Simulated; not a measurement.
## Ga_i (6-fold void) (+2) in a 72-atom cell of GaN (P6_3mc)

Wanted: the geometry of Ga_i (6-fold void) at charge +2 in GaN (P6_3mc), and the states that it brings. We take a cell of 72 host atoms with 1 Ga put in.

Program: an electronic-structure code. Level of theory: plane-wave PAW DFT, r2SCAN; relaxation and single points of a defect supercell at fixed charge in a uniform background. Results are calculated unless marked as measured.

In doubt: warnings of the run leave room for a lower electronic state, so energies may not be the lowest and differences between runs may mislead.

## (1) The starting structure

The cell holds 73 atoms: 37 Ga and 36 N. Cell: a = 9.550 Å, b = 9.550 Å, c = 10.368 Å, α = 90.0°, β = 90.0°, γ = 120.0°. It derives from GaN (space group P6_3mc). Nearest the centre at fractional (0.721, 0.776, 0.344): Ga73 at 0.00 Å, Ga65 at 1.87 Å, N67 at 1.87 Å, Ga41 at 1.87 Å, N43 at 1.87 Å, N68 at 1.87 Å, Ga66 at 1.87 Å, N35 at 2.91 Å. The cell carries charge +2.

Coordinates:

```xyz
73
Lattice="9.5498 0.0000 0.0000 -4.7749 8.2704 0.0000 0.0000 0.0000 10.3677" Properties=species:S:1:pos:R:3 pbc="T T T"
Ga    1.5916    0.9189    2.5873
Ga    0.0000    1.8379    5.1792
N     1.5916    0.9189    4.5405
N     0.0000    1.8379    1.9486
Ga    1.5916    0.9189    7.7711
Ga    0.0000    1.8379   10.3630
N     1.5916    0.9189    9.7243
N     0.0000    1.8379    7.1324
Ga    0.0000    3.6757    2.5873
Ga   -1.5916    4.5947    5.1792
N     0.0000    3.6757    4.5405
N    -1.5916    4.5947    1.9486
Ga    0.0000    3.6757    7.7711
Ga   -1.5916    4.5947   10.3630
N     0.0000    3.6757    9.7243
N    -1.5916    4.5947    7.1324
Ga   -1.5916    6.4325    2.5873
Ga   -3.1833    7.3515    5.1792
N    -1.5916    6.4325    4.5405
N    -3.1833    7.3515    1.9486
Ga   -1.5916    6.4325    7.7711
Ga   -3.1833    7.3515   10.3630
N    -1.5916    6.4325    9.7243
N    -3.1833    7.3515    7.1324
Ga    4.7749    0.9189    2.5873
Ga    3.1833    1.8379    5.1792
N     4.7749    0.9189    4.5405
N     3.1833    1.8379    1.9486
Ga    4.7749    0.9189    7.7711
Ga    3.1833    1.8379   10.3630
N     4.7749    0.9189    9.7243
N     3.1833    1.8379    7.1324
Ga    3.1833    3.6757    2.5873
Ga    1.5916    4.5947    5.1792
N     3.1833    3.6757    4.5405
N     1.5916    4.5947    1.9486
Ga    3.1833    3.6757    7.7711
Ga    1.5916    4.5947   10.3630
N     3.1833    3.6757    9.7243
N     1.5916    4.5947    7.1324
Ga    1.5916    6.4325    2.5873
Ga    0.0000    7.3515    5.1792
N     1.5916    6.4325    4.5405
N     0.0000    7.3515    1.9486
Ga    1.5916    6.4325    7.7711
Ga    0.0000    7.3515   10.3630
N     1.5916    6.4325    9.7243
N     0.0000    7.3515    7.1324
Ga    7.9582    0.9189    2.5873
Ga    6.3665    1.8379    5.1792
N     7.9582    0.9189    4.5405
N     6.3665    1.8379    1.9486
Ga    7.9582    0.9189    7.7711
Ga    6.3665    1.8379   10.3630
N     7.9582    0.9189    9.7243
N     6.3665    1.8379    7.1324
Ga    6.3665    3.6757    2.5873
Ga    4.7749    4.5947    5.1792
N     6.3665    3.6757    4.5405
N     4.7749    4.5947    1.9486
Ga    6.3665    3.6757    7.7711
Ga    4.7749    4.5947   10.3630
N     6.3665    3.6757    9.7243
N     4.7749    4.5947    7.1324
Ga    4.7749    6.4325    2.5873
Ga    3.1833    7.3515    5.1792
N     4.7749    6.4325    4.5405
N     3.1833    7.3515    1.9486
Ga    4.7749    6.4325    7.7711
Ga    3.1833    7.3515   10.3630
N     4.7749    6.4325    9.7243
N     3.1833    7.3515    7.1324
Ga    3.1833    6.4138    3.5639
```

The host's dielectric constants go in as inputs: (5.83, 5.83, 6.02) for the electrons alone, (10.10, 10.10, 11.19) with the ions, computed on the host (DFPT, PBEsol, on the r2SCAN cell), and a cell off the functional's own equilibrium shifts the ionic part.

The cell's shortest repeat is 9.5 Å.

Spin is on, and the cell's moment is fixed at 1 μB.

## (2) Relaxing the atoms, r2SCAN

Each atom starts 0.05 Å or so off its site in a random direction: a symmetric start keeps its symmetry, and would miss off-centre moves and Jahn–Teller distortions. Forces are taken at one point at (¼, ¼, ¼). The cell holds 2 electrons fewer than the neutral one, with a uniform background that keeps it neutral on the whole. The electron count is odd, so at least one spin is unpaired; this run locks the moment at 1 μB.

File qp2_M1.relax/input.yaml:

```yaml
crystal:
  lattice:
    - [9.54981763, 0.0, 0.0]
    - [-4.77490882, 8.27038467, 0.0]
    - [0.0, 0.0, 10.36766323]
  atoms:
    - { symbol: Ga, position: [0.22222222, 0.11111111, 0.24955312] }
    - { symbol: Ga, position: [0.11111111, 0.22222222, 0.49955312] }
    - { symbol: "N", position: [0.22222222, 0.11111111, 0.43794688] }
    - { symbol: "N", position: [0.11111111, 0.22222222, 0.18794688] }
    - { symbol: Ga, position: [0.22222222, 0.11111111, 0.74955312] }
    - { symbol: Ga, position: [0.11111111, 0.22222222, 0.99955312] }
    - { symbol: "N", position: [0.22222222, 0.11111111, 0.93794688] }
    - { symbol: "N", position: [0.11111111, 0.22222222, 0.68794688] }
    - { symbol: Ga, position: [0.22222222, 0.44444444, 0.24955312] }
    - { symbol: Ga, position: [0.11111111, 0.55555556, 0.49955312] }
    - { symbol: "N", position: [0.22222222, 0.44444444, 0.43794688] }
    - { symbol: "N", position: [0.11111111, 0.55555556, 0.18794688] }
    - { symbol: Ga, position: [0.22222222, 0.44444444, 0.74955312] }
    - { symbol: Ga, position: [0.11111111, 0.55555556, 0.99955312] }
    - { symbol: "N", position: [0.22222222, 0.44444444, 0.93794688] }
    - { symbol: "N", position: [0.11111111, 0.55555556, 0.68794688] }
    - { symbol: Ga, position: [0.22222222, 0.77777778, 0.24955312] }
    - { symbol: Ga, position: [0.11111111, 0.88888889, 0.49955312] }
    - { symbol: "N", position: [0.22222222, 0.77777778, 0.43794688] }
    - { symbol: "N", position: [0.11111111, 0.88888889, 0.18794688] }
    - { symbol: Ga, position: [0.22222222, 0.77777778, 0.74955312] }
    - { symbol: Ga, position: [0.11111111, 0.88888889, 0.99955312] }
    - { symbol: "N", position: [0.22222222, 0.77777778, 0.93794688] }
    - { symbol: "N", position: [0.11111111, 0.88888889, 0.68794688] }
    - { symbol: Ga, position: [0.55555556, 0.11111111, 0.24955312] }
    - { symbol: Ga, position: [0.44444444, 0.22222222, 0.49955312] }
    - { symbol: "N", position: [0.55555556, 0.11111111, 0.43794688] }
    - { symbol: "N", position: [0.44444444, 0.22222222, 0.18794688] }
    - { symbol: Ga, position: [0.55555556, 0.11111111, 0.74955312] }
    - { symbol: Ga, position: [0.44444444, 0.22222222, 0.99955312] }
    - { symbol: "N", position: [0.55555556, 0.11111111, 0.93794688] }
    - { symbol: "N", position: [0.44444444, 0.22222222, 0.68794688] }
    - { symbol: Ga, position: [0.55555556, 0.44444444, 0.24955312] }
    - { symbol: Ga, position: [0.44444444, 0.55555556, 0.49955312] }
    - { symbol: "N", position: [0.55555556, 0.44444444, 0.43794688] }
    - { symbol: "N", position: [0.44444444, 0.55555556, 0.18794688] }
    - { symbol: Ga, position: [0.55555556, 0.44444444, 0.74955312] }
    - { symbol: Ga, position: [0.44444444, 0.55555556, 0.99955312] }
    - { symbol: "N", position: [0.55555556, 0.44444444, 0.93794688] }
    - { symbol: "N", position: [0.44444444, 0.55555556, 0.68794688] }
    - { symbol: Ga, position: [0.55555556, 0.77777778, 0.24955312] }
    - { symbol: Ga, position: [0.44444444, 0.88888889, 0.49955312] }
    - { symbol: "N", position: [0.55555556, 0.77777778, 0.43794688] }
    - { symbol: "N", position: [0.44444444, 0.88888889, 0.18794688] }
    - { symbol: Ga, position: [0.55555556, 0.77777778, 0.74955312] }
    - { symbol: Ga, position: [0.44444444, 0.88888889, 0.99955312] }
    - { symbol: "N", position: [0.55555556, 0.77777778, 0.93794688] }
    - { symbol: "N", position: [0.44444444, 0.88888889, 0.68794688] }
    - { symbol: Ga, position: [0.88888889, 0.11111111, 0.24955312] }
    - { symbol: Ga, position: [0.77777778, 0.22222222, 0.49955312] }
    - { symbol: "N", position: [0.88888889, 0.11111111, 0.43794688] }
    - { symbol: "N", position: [0.77777778, 0.22222222, 0.18794688] }
    - { symbol: Ga, position: [0.88888889, 0.11111111, 0.74955312] }
    - { symbol: Ga, position: [0.77777778, 0.22222222, 0.99955312] }
    - { symbol: "N", position: [0.88888889, 0.11111111, 0.93794688] }
    - { symbol: "N", position: [0.77777778, 0.22222222, 0.68794688] }
    - { symbol: Ga, position: [0.88888889, 0.44444444, 0.24955312] }
    - { symbol: Ga, position: [0.77777778, 0.55555556, 0.49955312] }
    - { symbol: "N", position: [0.88888889, 0.44444444, 0.43794688] }
    - { symbol: "N", position: [0.77777778, 0.55555556, 0.18794688] }
    - { symbol: Ga, position: [0.88888889, 0.44444444, 0.74955312] }
    - { symbol: Ga, position: [0.77777778, 0.55555556, 0.99955312] }
    - { symbol: "N", position: [0.88888889, 0.44444444, 0.93794688] }
    - { symbol: "N", position: [0.77777778, 0.55555556, 0.68794688] }
    - { symbol: Ga, position: [0.88888889, 0.77777778, 0.24955312] }
    - { symbol: Ga, position: [0.77777778, 0.88888889, 0.49955312] }
    - { symbol: "N", position: [0.88888889, 0.77777778, 0.43794688] }
    - { symbol: "N", position: [0.77777778, 0.88888889, 0.18794688] }
    - { symbol: Ga, position: [0.88888889, 0.77777778, 0.74955312] }
    - { symbol: Ga, position: [0.77777778, 0.88888889, 0.99955312] }
    - { symbol: "N", position: [0.88888889, 0.77777778, 0.93794688] }
    - { symbol: "N", position: [0.77777778, 0.88888889, 0.68794688] }
    - { symbol: Ga, position: [0.72109, 0.775513, 0.34375] }
  host:
    repeats: [3, 3, 2]
    atoms:
      - { symbol: Ga, position: [0.66666667, 0.33333333, 0.49910624] }
      - { symbol: Ga, position: [0.33333333, 0.66666667, 0.99910624] }
      - { symbol: "N", position: [0.66666667, 0.33333333, 0.87589376] }
      - { symbol: "N", position: [0.33333333, 0.66666667, 0.37589376] }
total_charge: 2
basis:
  ecutwfc: 500
  xc_grid: 2
hamiltonian:
  xc: r2scan
  pseudopotentials: { kind: paw, paw: { folder: soft_1 } }
kpoints:
  mp_grid: { grid: [1, 1, 1], shift: [0.25, 0.25, 0.25] }
magnetization:
  spin_polarized: true
  initial_magnetization: 1
  spin_locking: { lock_magnetization: hard }
scf:
  occupations: { method: fixed }
  max_iter: 100
output:
  forces: true
  charged_corrections:
    epsilon: [5.83, 5.83, 6.02]
    static_epsilon: [10.1, 10.1, 11.19]
    defect_position: [0.72109, 0.775513, 0.34375]
relax:
  f_tol: 0.02
  max_steps: 80
  random_displacement: { amplitude: 0.05, seed: 1897 }
checkpoint:
  write: "../qp2_M1.relax.run"
  compress: false
  write_wavefunctions: true
  write_every: 100000
```

Started as:

```sh
$ dft run input.yaml --threads 4 --pin off --max-ram 15073MiB --backend cpu --events-out ev --progress --plain --runs-dir out
```

Numbers of over 12 decimals in the logs are rounded to 6 here.

What it wrote:

```text
[... repeated set-up lines and file paths are left out, and long positions are rounded to six places ...]
Warning: This run holds its total moment fixed (magnetization.spin_locking.lock_magnetization: hard) and mixes its density by anderson or broyden (scf.mixing.algorithm, typed or taken by auto). [...]
Engine: dft, aarch64-unknown-linux-gnu
Pseudopotentials: kind: paw
Pseudopotential: Ga, paw, valence charge 13, recommended cutoff 500 eV (meta_gga), soft_1/Ga.paw
Pseudopotential: N, paw, valence charge 5, recommended cutoff 500 eV (meta_gga), soft_1/N.paw
Functional definition: r2SCAN
  parameter k0 = 0.174
  parameter k1 = 0.065
  parameter a1 = 4.9479
  exchange = r2scan_x(k0 = k0, k1 = k1, a1 = a1)
  correlation = r2scan_c
Crystal: 73 atoms, lattice volume = 818.845 Å³
Basis set: ecut = 500 eV, 20899 PW (Γ), exchange–correlation on 144×144×160 points (8 copies of the dense FFT grid, shifted against one another)
Bands: 403, of which v1, the nominal top of the filled ones, is band 330 counted from 1 (329 counted from 0)
Symmetry: 1 space group operations
k-points: 1
Non-local potential: Ga, projectors of the file, l = 0: 2, l = 1: 2, l = 2: 3, l = 3: 1
Non-local potential: N, projectors of the file, l = 0: 2, l = 1: 2, l = 2: 1
PAW form: soft (Blöchl's): semilocal exchange-correlation on the pseudo side does not see the compensation charge
PAW frozen core: Ga, regenerated for the run's functional (the file was generated under x = pbe(κ = 0.804, μ = 0.219515), c = pbe(β = 0.066725))
PAW frozen core: N, regenerated for the run's functional (the file was generated under x = pbe(κ = 0.804, μ = 0.219515), c = pbe(β = 0.066725))
PAW one-centre angular grid: Ga, 590 points (default); XC on 160 Gauss nodes
PAW one-centre angular grid: N, 302 points (default); XC on 160 Gauss nodes
Initial density: superposition of atomic densities (chi_scale 0.1, normalization cell, long waves kept (reshape's long-wave potential 0.23 eV rms))
Starting moments: Σ|m| = 1 μB on 73 of 73 sites
Initial wavefunctions: pseudopotential atomic-orbital guess
Functional: x = r2scan, c = r2scan; τ floored in thin density (d = 2e-4 eV/Å³)
SCF iter   1: F=—  HF=-154167.672161 eV  |F-HF|=—  |Δ(HF+E_count)|=         —  Δρ=6.25e-2 (↑6.13e-2 ↓6.25e-2)  dr2=9.48e1  dr2_τ=2.52e0  dr2_m=1.28e-1  M=1.000 μB ∫|m|=1.082 μB  β_m=1.20  ethr=3.10e-3  ⟨swp⟩=5.0  Hψ=2320  notcnv=0  defer=142
preconditioner: auto → Resta (q_TF=auto, 2.631 Å⁻¹)  ε∞=4.3  [insulator: Δε(μ)=1.634 eV  Ē_g=18.260 eV  n_scr=236 (ndim 8)  ℏωp=33.3 eV  f_vac=0.000  ε∞_Penn≈4.3]
spin=Collinear: Resta preconditioning applied to the charge; magnetization (m = ρ↑ − ρ↓) channel mixes plain (no charge-response kernel on spin).
SCF iter   2: F=—  HF=-154150.942836 eV  |F-HF|=—  |Δ(HF+E_count)|=    1.67e1  Δρ=3.95e-2 (↑3.95e-2 ↓3.92e-2)  dr2=3.50e1  dr2_τ=1.29e-1  dr2_m=2.94e-3  M=1.000 μB ∫|m|=1.221 μB  β_m=1.20  ethr=3.10e-3  ⟨swp⟩=2.5  Hψ=1545  notcnv=0  defer=139  κ⁻¹=1.0e0(r=1)
SCF iter   3: F=—  HF=-154147.304931 eV  |F-HF|=—  |Δ(HF+E_count)|=    3.64e0  Δρ=1.72e-2 (↑1.68e-2 ↓1.72e-2)  dr2=5.54e0  dr2_τ=3.06e-2  dr2_m=3.10e-3  M=1.000 μB ∫|m|=1.227 μB  β_m=1.20  ethr=3.10e-3  ⟨swp⟩=2.0  Hψ=1304  notcnv=0  defer=142  κ⁻¹=7.5e-2(r=2)
SCF iter   4: F=—  HF=-154146.943441 eV  |F-HF|=—  |Δ(HF+E_count)|=   3.61e-1  Δρ=9.10e-3 (↑9.10e-3 ↓8.99e-3)  dr2=1.64e0  dr2_τ=1.49e-2  dr2_m=6.87e-4  M=1.000 μB ∫|m|=1.193 μB  β_m=1.20  ethr=8.40e-4  ⟨swp⟩=2.0  Hψ=886  notcnv=0  defer=142  κ⁻¹=1.1e-2(r=3)
SCF iter   5: F=—  HF=-154146.814320 eV  |F-HF|=—  |Δ(HF+E_count)|=   1.29e-1  Δρ=2.69e-3 (↑2.69e-3 ↓2.42e-3)  dr2=1.11e-1  dr2_τ=6.42e-4  dr2_m=1.11e-3  M=1.000 μB ∫|m|=1.172 μB  β_m=1.20  ethr=2.49e-4  ⟨swp⟩=2.5  Hψ=1327  notcnv=0  defer=143  κ⁻¹=3.9e-4(r=4)
SCF iter   6: F=—  HF=-154146.860261 eV  |F-HF|=—  |Δ(HF+E_count)|=   4.59e-2  Δρ=1.96e-3 (↑1.78e-3 ↓1.96e-3)  dr2=5.62e-2  dr2_τ=2.63e-4  dr2_m=2.97e-4  M=1.000 μB ∫|m|=1.187 μB  β_m=1.20  ethr=1.68e-5  ⟨swp⟩=2.0  Hψ=1435  notcnv=0  defer=142  κ⁻¹=3.5e-4(r=5)
SCF iter   7: F=—  HF=-154146.891932 eV  |F-HF|=—  |Δ(HF+E_count)|=   3.17e-2  Δρ=5.42e-4 (↑5.38e-4 ↓5.42e-4)  dr2=6.16e-3  dr2_τ=3.64e-5  dr2_m=1.08e-4  M=1.000 μB ∫|m|=1.195 μB  β_m=1.20  ethr=8.53e-6  ⟨swp⟩=3.0  Hψ=1336  notcnv=0  defer=143  κ⁻¹=5.2e-5(r=6)
SCF iter   8: F=—  HF=-154146.892184 eV  |F-HF|=—  |Δ(HF+E_count)|=   2.52e-4  Δρ=1.94e-4 (↑1.94e-4 ↓1.82e-4)  dr2=8.41e-4  dr2_τ=7.06e-6  dr2_m=1.43e-5  M=1.000 μB ∫|m|=1.186 μB  β_m=1.20  ethr=9.35e-7  ⟨swp⟩=2.0  Hψ=1469  notcnv=0  defer=143  κ⁻¹=1.7e-5(r=7)
SCF iter   9: F=—  HF=-154146.892635 eV  |F-HF|=—  |Δ(HF+E_count)|=   4.51e-4  Δρ=1.06e-4 (↑1.03e-4 ↓1.06e-4)  dr2=1.98e-4  dr2_τ=1.88e-6  dr2_m=1.57e-6  M=1.000 μB ∫|m|=1.186 μB  β_m=1.20  ethr=1.28e-7  ⟨swp⟩=2.0  Hψ=1329  notcnv=0  defer=143  κ⁻¹=2.9e-6(r=8)
SCF iter  10: F=—  HF=-154146.893021 eV  |F-HF|=—  |Δ(HF+E_count)|=   3.86e-4  Δρ=5.66e-5 (↑5.50e-5 ↓5.66e-5)  dr2=4.19e-5  dr2_τ=4.11e-7  dr2_m=3.92e-7  M=1.000 μB ∫|m|=1.187 μB  β_m=1.20  ethr=3.01e-8  ⟨swp⟩=2.0  Hψ=1327  notcnv=0  defer=143  κ⁻¹=1.3e-6(r=8)
[...]
relax step   8: F+E_penalty+E_count = -154158.01489092 eV  Δ(F+E_penalty+E_count) = -9.000e-4 eV  max|allowed force component| = 2.551e-2 eV/Å  Δτ_max = 0.0096 Å  (9 SCF iters, accepted)
[...]
relax step   9: F+E_penalty+E_count = -154158.01509435 eV  Δ(F+E_penalty+E_count) = -2.034e-4 eV  max|allowed force component| = 1.192e-2 eV/Å  Δτ_max = 0.0046 Å  (8 SCF iters, accepted)
NSCF: frozen V_eff on 1 k-points
the band table was solved once a step of the walk had ended and its energy, with any forces and stress, was formed, with the checks that follow a solve (3014 applications of the Hamiltonian). They found nothing against the state; [...]
iter 1 solved again at ethr=3.26e-12 eV; its pass at ethr=3.10e-3 eV (dr2=2.15e-8 eV) is discarded
SCF iter   1: F=—  HF=-154158.015094 eV  |F-HF|=—  |Δ(HF+E_count)|=         —  Δρ=1.31e-6 (↑1.31e-6 ↓1.29e-6)  dr2=2.14e-8  dr2_τ=2.24e-10  dr2_m=3.91e-11  M=1.000 μB ∫|m|=1.235 μB  β_m=1.20  ethr=3.26e-12  ⟨swp⟩=2.0  Hψ=2723  notcnv=0
SCF iter   2: F=-154158.015094 eV  HF=-154158.015094 eV  |F-HF|=8.11e-8  |Δ(HF+E_count)|=   7.76e-8  Δρ=1.06e-6 (↑1.05e-6 ↓1.06e-6)  dr2=1.42e-8  dr2_τ=1.29e-10  dr2_m=2.50e-12  M=1.000 μB ∫|m|=1.235 μB  ethr=3.25e-12  ⟨swp⟩=2.5  Hψ=1474  notcnv=0
SCF 10 converged in 2 iterations: F = -154158.015094 eV  dr2 = 1.42e-8
NSCF: frozen V_eff on 1 k-points
the band table was solved once a step of the walk had ended and its energy, with any forces and stress, was formed, with the checks that follow a solve (2228 applications of the Hamiltonian). They found nothing against the state; [...]
SCF converged after 2 iterations
Stability not checked: this state was not tested for a lower state beside it, because the mixer in use, unlike msr1, does not test its closes by its own steps (another_mixer; see scf.mixing.algorithm and scf.lower_state_search)
Magnetization: 1.0000 μB (330.0000 up, 329.0000 down)
Absolute magnetization: 1.2045 μB (∫|ρ↑−ρ↓|, with the PAW one-centre terms)
Spin contamination: 0.0040 ħ² per cell (⟨S²⟩ above its minimum at these occupations)
Per-site moments (μB) at R_I (Å): [(-2.8230818934433206e-7, 0.795823), (-8.55284781999228e-5, 0.798954), (0.0048693, 0.800070), [... 70 left out ...]
Free energy (F): -154158.015094 eV
Harris-Foulkes:  -154158.015094 eV  (|F-HF|=8.11e-8)
Internal energy: -154158.015094 eV  (E = F + TS)
E sigma→0 (E₀):  -154158.015094 eV
Fermi energy:    11.640200 (↑ 11.640200, ↓ 9.425455) eV
--- Per-component energies (eV) ---
  E_band       = -420.661200
  E_kinetic    = 8759.780017
  E_local      = -51902.161466  (includes V_loc(G=0)·N_el)
  E_nonlocal   = -2001.682664
  E_hartree    = 33110.963074
  E_xc         = -4217.340963
  E_vxc        = -5082.636395  (∫ρ·V_xc dr)
  E_paw        = -79094.175669  (= ΣΔE_a)
  E_vpaw       = -16692.530963  (= ΣTr[D̂ρ^β])
  E_aug_tail   = 0.001048  (compensation charges beyond the density's cutoff)
  E_vtau       = 276.643487  (kinetic-family band-sum trace: ∫τ·v_τ [+ j·A + Jᵃ·Aᵃ] dr)
  E_ewald      = -58788.170720
  E_core_change = -25.227750  (= ΣΔE_core)
  E_smearing   = -0.000000  (= −TS)
  E_closure    = -0.000000  (closes the sum)
  E_deformation_potential = 36.924281  (in the stress; not in F)
  Σ components = -154158.015094   (vs F -154158.015094, Δ=0.00e0)
--- Forces (eV/Å), atoms counted from 1 ---
  atom   1  Ga    -0.00113297     0.00221207     0.00021156
  atom   2  Ga     0.00252778    -0.00234640     0.00312159
  [... 30 atoms left out ...]
  atom  33  Ga     0.00057445    -0.00737796     0.00006936
  [... 1 atom left out ...]
  atom  35  N     -0.00085865     0.00337954    -0.00532544
  [... 5 atoms left out ...]
  atom  41  Ga    -0.00556925     0.00574272    -0.00438448
  [... 1 atom left out ...]
  atom  43  N      0.00497535    -0.00718420    -0.00228012
  [... 16 atoms left out ...]
  atom  60  N     -0.00083673     0.00465255    -0.00054046
  [... 4 atoms left out ...]
  atom  65  Ga     0.00483021     0.00445206    -0.00357439
  atom  66  Ga    -0.00067761     0.01192682     0.00480917
  atom  67  N     -0.00488117    -0.00733108    -0.00094827
  atom  68  N      0.00020867    -0.00261154     0.00003500
  [... 4 atoms left out ...]
  atom  73  Ga     0.00174067    -0.00035109     0.00186308
  max |Σ_I F_I| component: 4.91e-3 eV/Å
--- Charged-cell corrections in eV (Makov–Payne, q = +2.000 e, ε = [10.100, 10.100, 11.190]) ---
  F (periodic)     = -154158.015094  (uncorrected; the corrections below are reported, never added to it)
  E_corr1          = +0.839508  (monopole, q²α_M/2ε̄L, of the cell on which ε is isotropic)
  F Makov-Payne    = -154157.175586  (F + E_corr1; no measured alignment; for a localised charge, not one spread in a band: unchecked)
  no potential alignment in this run, which stands beside a crystal: run the host's input off dft write-host-input, and read the two finished runs by dft place-levels (neither reads a slab, a wire or a sheet, whose cell leaves a vacuum)
--- Band table (eV) ---
  k-point 0 ↑: bands = ["-7.1676", "-6.8711", "-6.7855", "-6.7187", [... 395 left out ...] "18.9124", "18.9667", "19.0769", "19.1400"]
  k-point 0 ↓: bands = ["-7.0896", "-6.8401", "-6.7594", "-6.6843", [... 395 left out ...] "18.9269", "18.9962", "19.1224", "19.1734"]
--- Relaxed structure (9 steps of the walk, 9 accepted, 0 SCFs on fresh bases) ---
  F+E_penalty+E_count = -154158.01509435 eV   max|allowed force component| = 1.192e-2 eV/Å
  atoms:
    - { symbol: Ga, position: [0.222950, 0.113065, 0.249013] }
    - { symbol: Ga, position: [0.112230, 0.224040, 0.499951] }
    [... 30 atoms left out ...]
    - { symbol: Ga, position: [0.552448, 0.437140, 0.229132] }
    [... 1 atom left out ...]
    - { symbol: N, position: [0.558433, 0.449580, 0.443871] }
    [... 5 atoms left out ...]
    - { symbol: Ga, position: [0.552551, 0.783245, 0.229036] }
    [... 1 atom left out ...]
    - { symbol: N, position: [0.558430, 0.777668, 0.443417] }
    [... 16 atoms left out ...]
    - { symbol: N, position: [0.781973, 0.554052, 0.181648] }
    [... 4 atoms left out ...]
    - { symbol: Ga, position: [0.898887, 0.783562, 0.228924] }
    - { symbol: Ga, position: [0.789161, 0.911365, 0.515338] }
    - { symbol: N, position: [0.886741, 0.777937, 0.444045] }
    - { symbol: N, position: [0.782104, 0.896329, 0.181429] }
    [... 4 atoms left out ...]
    - { symbol: Ga, position: [0.668189, 0.668284, 0.371525] }
```

Run time: 11 min. Hardware: 4 threads of Arm Neoverse V2, shared host; peak memory 5 GiB.

(Part 1 of 2 ends here.)

[Logs are printed without paths, hosts, clocks, repeated set-up lines and the standing remarks that a program may print on its own settings, such as how far it seeks lower states.]

[Hosts, paths, dates, database ids (printed as entryN), source tags and the programs' standing remarks are cut or masked in the printed files.]

[A defect's name tells the site on which it was built; relaxed atoms can leave that site.]

[For some hosts the program warned that the k-mesh of the response run may be too coarse for force constants and the static dielectric constant; such warnings are not shown here.]
